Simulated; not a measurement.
**H_i (8-fold void) (−1) in a 80-atom cell of Al2O3 (R-3c)**

Wanted: the geometry of H_i (8-fold void) at charge −1 in Al2O3 (R-3c), and the states that it brings. We take a cell of 80 host atoms with 1 H put in.

Main program and level: unnamed code; plane-wave PAW DFT, PBEsol; relaxation and single points of a defect supercell at fixed charge in a uniform background.

Most raw output is cut from this account.

## (1) The structure

The cell holds 81 atoms: 32 Al, 48 O and 1 H. Cell: a = 10.280 Å, b = 10.280 Å, c = 10.280 Å, α = 55.3°, β = 55.3°, γ = 55.3°. It derives from Al2O3 (space group R-3c). Nearest the centre at fractional (0.495, 0.496, 0.009): H81 at 0.00 Å, Al63 at 1.93 Å, Al12 at 1.93 Å, O47 at 1.93 Å, O10 at 1.93 Å, O59 at 1.98 Å, O28 at 1.99 Å, O75 at 2.04 Å. The cell carries charge −1.

The host's dielectric constants go in as inputs: (3.30, 3.30, 3.26) for the electrons alone, (9.72, 9.72, 11.81) with the ions, computed on the host (DFPT, PBEsol).

The cell's shortest repeat is 9.5 Å.

## (2) Relaxing the atoms, PBEsol

Each atom starts 0.08 Å or so off its site in a random direction. Forces are taken at one point at (¼, ¼, ¼). The cell holds 1 electron more than the neutral one, with a uniform background that keeps it neutral on the whole.

qm1.relax/input.yaml

```yaml
crystal:
  lattice:
    - [4.77386743, 2.75619364, 8.67653806]
    - [-4.77386743, 2.75619364, 8.67653806]
    - [0.0, -5.51238729, 8.67653806]
  atoms:
    - { symbol: Al, position: [0.32396044, 0.32396044, 0.32396044] }
    - { symbol: Al, position: [0.42603956, 0.42603956, 0.42603956] }
    - { symbol: Al, position: [0.07396044, 0.07396044, 0.07396044] }
    - { symbol: Al, position: [0.17603956, 0.17603956, 0.17603956] }
    - { symbol: O, position: [0.22207012, 0.02792988, 0.375] }
    - { symbol: O, position: [0.47207012, 0.125, 0.27792988] }
    - { symbol: O, position: [0.02792988, 0.375, 0.22207012] }
    - { symbol: O, position: [0.375, 0.22207012, 0.02792988] }
    - { symbol: O, position: [0.125, 0.27792988, 0.47207012] }
    - { symbol: O, position: [0.27792988, 0.47207012, 0.125] }
    - { symbol: Al, position: [0.32396044, 0.32396044, 0.82396044] }
    - { symbol: Al, position: [0.42603956, 0.42603956, 0.92603956] }
    - { symbol: Al, position: [0.07396044, 0.07396044, 0.57396044] }
    - { symbol: Al, position: [0.17603956, 0.17603956, 0.67603956] }
    - { symbol: O, position: [0.22207012, 0.02792988, 0.875] }
    - { symbol: O, position: [0.47207012, 0.125, 0.77792988] }
    - { symbol: O, position: [0.02792988, 0.375, 0.72207012] }
    - { symbol: O, position: [0.375, 0.22207012, 0.52792988] }
    - { symbol: O, position: [0.125, 0.27792988, 0.97207012] }
    - { symbol: O, position: [0.27792988, 0.47207012, 0.625] }
    - { symbol: Al, position: [0.32396044, 0.82396044, 0.32396044] }
    - { symbol: Al, position: [0.42603956, 0.92603956, 0.42603956] }
    - { symbol: Al, position: [0.07396044, 0.57396044, 0.07396044] }
    - { symbol: Al, position: [0.17603956, 0.67603956, 0.17603956] }
    - { symbol: O, position: [0.22207012, 0.52792988, 0.375] }
    - { symbol: O, position: [0.47207012, 0.625, 0.27792988] }
    - { symbol: O, position: [0.02792988, 0.875, 0.22207012] }
    - { symbol: O, position: [0.375, 0.72207012, 0.02792988] }
    - { symbol: O, position: [0.125, 0.77792988, 0.47207012] }
    - { symbol: O, position: [0.27792988, 0.97207012, 0.125] }
    - { symbol: Al, position: [0.32396044, 0.82396044, 0.82396044] }
    - { symbol: Al, position: [0.42603956, 0.92603956, 0.92603956] }
    - { symbol: Al, position: [0.07396044, 0.57396044, 0.57396044] }
    - { symbol: Al, position: [0.17603956, 0.67603956, 0.67603956] }
    - { symbol: O, position: [0.22207012, 0.52792988, 0.875] }
    - { symbol: O, position: [0.47207012, 0.625, 0.77792988] }
    - { symbol: O, position: [0.02792988, 0.875, 0.72207012] }
    - { symbol: O, position: [0.375, 0.72207012, 0.52792988] }
    - { symbol: O, position: [0.125, 0.77792988, 0.97207012] }
    - { symbol: O, position: [0.27792988, 0.97207012, 0.625] }
    - { symbol: Al, position: [0.82396044, 0.32396044, 0.32396044] }
    - { symbol: Al, position: [0.92603956, 0.42603956, 0.42603956] }
    - { symbol: Al, position: [0.57396044, 0.07396044, 0.07396044] }
    - { symbol: Al, position: [0.67603956, 0.17603956, 0.17603956] }
    - { symbol: O, position: [0.72207012, 0.02792988, 0.375] }
    - { symbol: O, position: [0.97207012, 0.125, 0.27792988] }
    - { symbol: O, position: [0.52792988, 0.375, 0.22207012] }
    - { symbol: O, position: [0.875, 0.22207012, 0.02792988] }
    - { symbol: O, position: [0.625, 0.27792988, 0.47207012] }
    - { symbol: O, position: [0.77792988, 0.47207012, 0.125] }
    - { symbol: Al, position: [0.82396044, 0.32396044, 0.82396044] }
    - { symbol: Al, position: [0.92603956, 0.42603956, 0.92603956] }
    - { symbol: Al, position: [0.57396044, 0.07396044, 0.57396044] }
    - { symbol: Al, position: [0.67603956, 0.17603956, 0.67603956] }
    - { symbol: O, position: [0.72207012, 0.02792988, 0.875] }
    - { symbol: O, position: [0.97207012, 0.125, 0.77792988] }
    - { symbol: O, position: [0.52792988, 0.375, 0.72207012] }
    - { symbol: O, position: [0.875, 0.22207012, 0.52792988] }
    - { symbol: O, position: [0.625, 0.27792988, 0.97207012] }
    - { symbol: O, position: [0.77792988, 0.47207012, 0.625] }
    - { symbol: Al, position: [0.82396044, 0.82396044, 0.32396044] }
    - { symbol: Al, position: [0.92603956, 0.92603956, 0.42603956] }
    - { symbol: Al, position: [0.57396044, 0.57396044, 0.07396044] }
    - { symbol: Al, position: [0.67603956, 0.67603956, 0.17603956] }
    - { symbol: O, position: [0.72207012, 0.52792988, 0.375] }
    - { symbol: O, position: [0.97207012, 0.625, 0.27792988] }
    - { symbol: O, position: [0.52792988, 0.875, 0.22207012] }
    - { symbol: O, position: [0.875, 0.72207012, 0.02792988] }
    - { symbol: O, position: [0.625, 0.77792988, 0.47207012] }
    - { symbol: O, position: [0.77792988, 0.97207012, 0.125] }
    - { symbol: Al, position: [0.82396044, 0.82396044, 0.82396044] }
    - { symbol: Al, position: [0.92603956, 0.92603956, 0.92603956] }
    - { symbol: Al, position: [0.57396044, 0.57396044, 0.57396044] }
    - { symbol: Al, position: [0.67603956, 0.67603956, 0.67603956] }
    - { symbol: O, position: [0.72207012, 0.52792988, 0.875] }
    - { symbol: O, position: [0.97207012, 0.625, 0.77792988] }
    - { symbol: O, position: [0.52792988, 0.875, 0.72207012] }
    - { symbol: O, position: [0.875, 0.72207012, 0.52792988] }
    - { symbol: O, position: [0.625, 0.77792988, 0.97207012] }
    - { symbol: O, position: [0.77792988, 0.97207012, 0.625] }
    - { symbol: H, position: [0.494839, 0.495925, 0.009237] }
  host:
    repeats: [2, 2, 2]
    atoms:
      - { symbol: Al, position: [0.64792089, 0.64792089, 0.64792089] }
      - { symbol: Al, position: [0.85207911, 0.85207911, 0.85207911] }
      # ... 8 more atoms of the perfect host
total_charge: -1
basis:
  ecutwfc: 420
  xc_grid: 2
hamiltonian:
  xc: pbesol
kpoints:
  mp_grid: { grid: [1, 1, 1], shift: [0.25, 0.25, 0.25] }
scf:
  occupations: { method: fixed }
  max_iter: 60
output:
  forces: true
  charged_corrections:
    epsilon: [3.3, 3.3, 3.26]
    static_epsilon: [9.72, 9.72, 11.81]
    defect_position: [0.494839, 0.495925, 0.009237]
relax:
  f_tol: 0.01
  max_steps: 80
  random_displacement: { amplitude: 0.08, seed: 4057 }
checkpoint:
  write: "../qm1.relax.run"
  compress: false
  write_wavefunctions: true
  write_every: 100000
```

Run with:

```sh
dft run input.yaml --threads 2 --pin off --max-ram 3768MiB --backend cpu --events-out ev --progress --plain --runs-dir out
```

Elapsed: 83 s, on 2 threads of Arm Neoverse V2, shared host; peak memory 1.4 GiB.

The steps of the relaxation:

```
step  energy less that of the first step (eV)  largest force component (eV/Å)
   1                                   0.0000                          3.4829
   2                                  -4.1727                          2.9965
   3                                  -6.5578                          0.7225
   4                                  -6.8353                          0.1889
   5                                  -6.8778                          0.0324
   6                                  -6.8783                          0.0020
```

The atoms that moved most (Å, from the sites as typed, ahead of the random displacement, the mean shift of all atoms taken out):

```
atom      dx      dy      dz  length
Al12   0.000  -0.001   0.253   0.253
Al63   0.000  -0.001  -0.253   0.253
 O47   0.081  -0.122   0.053   0.156
 O10  -0.064  -0.131  -0.053   0.156
 O28  -0.145  -0.010   0.053   0.155
 O59   0.145   0.008  -0.053   0.155
 O36  -0.081   0.120  -0.053   0.154
 O75   0.064   0.129   0.053   0.154
```

The largest force component ends at 0.0020 eV/Å, within the tolerance of 0.01 eV/Å. The energy fell by 6.88 eV, counted from the randomly displaced start.

Neighbours of H81 at the end:

```
atom  distance (Å)
Al63         1.672
Al12         1.672
 O10         2.134
 O28         2.134
 O59         2.134
 O75         2.134
 O47         2.134
 O36         2.134
```

## (3) Levels and charges at this geometry

This run also reports how far each state near the gap is spread.

qm1.point/input.yaml

```yaml
crystal:
  checkpoint: "../qm1.relax.run"
  host: checkpoint
total_charge: -1
basis:
  ecutwfc: 420
  xc_grid: 2
hamiltonian:
  xc: pbesol
kpoints:
  mp_grid: { grid: [1, 1, 1], shift: [0.25, 0.25, 0.25] }
scf:
  occupations: { method: fixed }
  max_iter: 60
output:
  forces: true
  eigenvalues: true
  charged_corrections:
    epsilon: [3.3, 3.3, 3.26]
    static_epsilon: [9.72, 9.72, 11.81]
    defect_position: [0.494839, 0.495925, 0.009237]
  eigenstates: { localisation: true }
  populations: true
  band_densities: [{ bands: [v1, v1] }, { bands: [c1, c1] }]
  write_density: true
  write_potential: true
  volumetric_format: npy
checkpoint:
  read: "../qm1.relax.run"
  write: "../qm1.point.run"
  compress: false
  write_wavefunctions: false
  write_every: 100000
```

Run time: 17 s. Hardware: 2 threads; peak memory 1.2 GiB.

States next to the filling edge at the first k-point, on the run's own zero (eigenstates.tsv). The participation number counts the atoms that a state is spread over, of 81; bands count from 0.

```
spin  band  energy (eV)  occupation  participation  largest share on  share
both   187        7.375        2.00           43.6               O35   0.05
both   188        7.375        2.00           43.7               O79   0.05
both   189        7.378        2.00           31.2               O79   0.06
both   190        7.549        2.00           47.6                O8   0.04
both   191        7.549        2.00           47.6               O50   0.04
both   192       10.370        2.00            4.0               H81   0.47
both   193       14.012        0.00           79.4               O16   0.01
both   194       15.399        0.00           75.1              Al12   0.03
both   195       16.179        0.00           37.3              Al12   0.08
both   196       16.473        0.00           49.5               O59   0.05
both   197       16.474        0.00           49.5               O47   0.05
```

Under PBEsol at one point at (¼, ¼, ¼), the highest filled state is spread over 4 of 81 atoms, and the lowest empty one, 3.64 eV above it, is spread over 79 of 81 atoms.

Löwdin populations of the atoms near the centre, and their excess over far atoms of the same element, which can also hold differences between inequivalent host sites (the log counts sites from 0):

```
atom  distance from the centre (Å)  electrons  excess
 H81                          0.07      1.313       -
Al63                          1.67      1.800   0.057
Al12                          1.68      1.800   0.057
 O47                          2.08      6.787   0.003
 O10                          2.09      6.787   0.003
 O59                          2.13      6.787   0.003
 O28                          2.14      6.787   0.003
 O75                          2.18      6.787   0.003
```

Smooth density of the highest filled band in the ab plane at fractional z = 0.009, through the centre, with atoms of O and Al and H within 0.45 Å of it.

Ten steps, logarithmic in the rise over the least value, from '0' (0.0 Å⁻³) to '9' (1.2 Å⁻³), each cell a mean:
```
00000000000000000000000000000
00000000000000000000000000000
00000000111000000000000000000
00000001222100000000000000000
00000000144200000000000000000
00000000014200000000000000000
00000000015641000000000000000
00000000002442000000000000000
00000000000111100000000000000
00000000001345431000000000000
00000000001467764100000000000
00000000000368986400000000000
00000000000257997520000000000
00000000000024666420000000000
00000000000001333310000000000
00000000000000001100000000000
00000000000000013541000000000
00000000000000002442000000000
00000000000000000022000000000
00000000000000000123200000000
00000000000000000012110000000
00000000000000000000100000000
00000000000000000000000000000
00000000000000000000000000000
```
Columns run along a (10.3 Å), rows up along b (10.3 Å). Atoms in or near the plane, at fractional coordinates: O at (0.37, 0.22), O at (0.12, 0.28), O at (0.36, 0.74), O at (0.12, 0.78), O at (0.87, 0.22), O at (0.64, 0.26), Al at (0.56, 0.56), O at (0.87, 0.72), O at (0.62, 0.78), H at (0.50, 0.50).

Smooth density of the lowest empty band in the ab plane at fractional z = 0.009, through the centre, with atoms of O and Al and H within 0.45 Å of it.

Ten steps, logarithmic in the rise over the least value, from '_' (0.01 × 1e-2 Å⁻³) to '@' (3.26 × 1e-2 Å⁻³), each cell a mean:
```
++++++==----::--------++**********++++========----==++**++
++======--::::::::----==******++++++++========++====++****
==----------::..__..::--++++++==--============++++++++++++
::::----::--::....--::::==++==..::--::==++==--::--==++++++
::==####++::--::--####==::==--..**##**--====::..==----++++
----##%%##--------##@@%%==--==::++%%%%**::==----##%%**--==
==----****--::==--::++**++::====--++**++::--==::##@@@@**::
==++==--::__::====::..::::..==++++==::..__--====--##%%**..
==++++====----====--____....::==++**++==----======::--::::
****++==========--::__..--====----==++**++==--==========++
******==========--::..--++####**==--==++++==::::--==++++**
******++==--======--..--**%%@@%%**----==++==--..::==++****
******++==----======--::==##@@@@##==::--======--::==++****
++++++++====--==++++++==--==****++--..::============++****
==----============++**++==--::----..__::============++++++
::::==----====--::::==++**++--________::====--::::====++++
::==##%%++--==--..--==--==++==::..::..::====::..====--====
----##@@%%==--==::**%%%%++--==----++**==::==----##%%##----
====--++**==::==--==%%@@%%------::++####--::--::**@@@@**::
==++++--::..::====--==####==::==--::==++--..----::**##**..
==++++++++==--======--::::..==++==--..______::----::::::::
++**++++++++====--==========++**++==--::..__..::--------==
****++====++==--::--==++++********++==----::....::--==++++
++**++++======----::--++************++====--::..::--++++++
```
Columns run along a (10.3 Å), rows up along b (10.3 Å). Atoms in or near the plane, at fractional coordinates: O at (0.37, 0.22), O at (0.12, 0.28), O at (0.36, 0.74), O at (0.12, 0.78), O at (0.87, 0.22), O at (0.64, 0.26), Al at (0.56, 0.56), O at (0.87, 0.72), O at (0.62, 0.78), H at (0.50, 0.50).

(Part 1 of 2 ends here.)

[Logs are printed without paths, hosts, clocks, repeated set-up lines and the standing remarks that a program may print on its own settings, such as how far it seeks lower states.]

[Hosts, paths, dates, database ids (printed as entryN), source tags and the programs' standing remarks are cut or masked in the printed files.]

[A defect's name tells the site on which it was built; relaxed atoms can leave that site.]

[For some hosts the program warned that the k-mesh of the response run may be too coarse for force constants and the static dielectric constant; such warnings are not shown here.]
